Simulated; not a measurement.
Entries from a set of simulations; values are calculated unless marked as measured.

```xyz
6
Lattice="4.130 0.000 0.000 -2.065 3.577 0.000 0.000 0.000 25.185" Properties=species:S:1:pos:R:3 subject="Angle-resolved view of bilayer T-GeI2" method="DFT, PBEsol, plane-wave PAW, default files, scalar-relativistic" program="unnamed code" settings_of_one_run="cutoff 420 eV, 6×6×1 k-mesh, Fermi-Dirac occupations, smearing width 0.02 eV, photon energies (21.2, 100, 1486.7, 2150, 8047.8) eV, gaussian fwhm 0.2 eV, lorentzian fwhm at zero 0.1 eV, sample temperature 300 K, light unpolarised, analyser angle 90 deg from the beam (unpolarised) or the polarisation (linear), emission gaussian fwhm 0.2 eV, emission angle 75 deg from the normal, DOS method Gaussian, spectral half width 0.05 eV, supercell matrix ([1, 0, 0], [0, 1, 0], [0, 0, 1]), primitive lattice ([4.13, 0.0, 0.0], [-2.065, 3.576685, 0.0], [0.0, 0.0, 25.185]) Å, paw, PAW set soft 2" cost="7 runs, 3.6 min in all on 4 threads of Arm Neoverse V1, shared host (the runs of this entry)" notes="The program’s warnings: xc potential rough in thin density. At 1486.7 eV the valence spectrum has its highest listed peaks within 13 eV at 1.5 eV (I 5p), 1.9 eV (I 5p), 3.2 eV (I 5p), 7.8 eV (Ge 4s) and 12.2 eV (I 5s), and the deeper Ge 3d line at 24.3 eV is higher still (without the spin–orbit splitting that a measurement shows). Spin–orbit coupling is left out, which matters for the heavy atoms here. The affinity uses the Kohn–Sham gap, which is too small, so the true affinity is lower and the true ionisation potential usually higher." ionisation_potential="5.56 eV" electron_affinity_kohn_sham="3.61 eV"
I     0.000    2.384   17.640
Ge    0.000    0.000   15.892
I     2.065    1.192   14.145
I     0.000    2.384   11.040
Ge    0.000    0.000    9.293
I     2.065    1.192    7.545
```

[Logs are printed without paths, hosts, clocks, repeated set-up lines and the standing remarks that a program may print on its own settings, such as how far it seeks lower states.]

[Hosts, paths, dates, database ids (printed as entryN), source tags and the programs' standing remarks are cut or masked in the printed files.]

[Maps of the electrostatic potential energy from the program leave out the sawtooth potential of an applied field or a dipole correction, so their vacuum need not be flat; work functions include it.]
